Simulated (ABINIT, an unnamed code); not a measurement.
Two runs on AlH3 (R-3c).

```cif
data_structure
_symmetry_space_group_name_H-M 'P 1'
_symmetry_Int_Tables_number 1
_cell_length_a 4.6989
_cell_length_b 4.6989
_cell_length_c 4.6989
_cell_angle_alpha 56.516
_cell_angle_beta 56.516
_cell_angle_gamma 56.516
_cell_volume 67.45
loop_
_atom_site_label
_atom_site_type_symbol
_atom_site_fract_x
_atom_site_fract_y
_atom_site_fract_z
_atom_site_occupancy
Al1 Al 0.00000 0.00000 0.00000 1
Al2 Al 0.50000 0.50000 0.50000 1
H3 H 0.87800 0.62200 0.25000 1
H4 H 0.25000 0.87800 0.62200 1
H5 H 0.62200 0.25000 0.87800 1
H6 H 0.12200 0.37800 0.75000 1
H7 H 0.75000 0.12200 0.37800 1
H8 H 0.37800 0.75000 0.12200 1
```

The cell and positions come from the Crystallography Open Database and are kept as given unless a step says otherwise.

The first (ABINIT, G0W0 on LDA, norm-conserving files, 4×4×4 mesh, 68 bands, screening to 114.3 eV, Godby-Needs plasmon pole) moved the gap on the mesh from 1.95 eV to 3.70 eV.

Q: What gap does the second give (unnamed code, G0W0 on LDA, norm-conserving files, 4×4×4 mesh, 68 bands, screening to 114.29 eV, Godby-Needs plasmon pole)?

3.72 eV, that is +0.02 eV from the first. The unnamed code solves the quasiparticle equation, where the first program linearises it; linearised, the unnamed code gives 3.730 eV. The starting gaps are 1.946 eV and 1.945 eV, so the corrections differ by +0.017 eV. No run here separates the causes.

In the G0W0 run levels were corrected at 2 k points alone, so a gap called «on the mesh» is the least over those, and an edge elsewhere would be missed.

Measured cost of this study's runs, whether or not they are used above (LDA, AlH3, 8 atoms), on shared hosts:

| program | run | k-mesh | cutoff | bands | empty bands | screening cutoff | frequencies | hardware | wall time |
| --- | --- | --- | --- | --- | --- | --- | --- | --- | --- |
| unnamed code | G0W0 | 4×4×4 | 843.5 eV | – | 62 | 114.3 eV | plasmon pole | 4 threads of Intel Xeon Platinum 8259CL at 2.50GHz (Skylake/Cascade Lake) | 5.8 s |

Each time is that of one step. Some steps read the files of earlier runs, which need not all be listed here.

[Paths, hosts, dates, memory and timing lines, banners, echoed tables and standing remarks are left out of the program output.]

[Logs are printed without paths, hosts, clocks, repeated set-up lines and the standing remarks that a program may print on its own settings, such as how far it seeks lower states.]

[Runs of the session that timed out or met a known fault of the program may be left out.]

[Hosts, paths, dates, database ids (printed as entryN), source tags and the programs' standing remarks are cut or masked in the printed files.]

[G0W0 gaps are taken among the corrected bands and points alone; a level outside them can change the order at an edge.]

[Where the unnamed code stands beside ABINIT at settings called matched, ABINIT's density can come from a denser mesh and the files from another edition; pairs whose starting gaps differed by over 0.03 eV were left out, so agreement reads better than it is.]
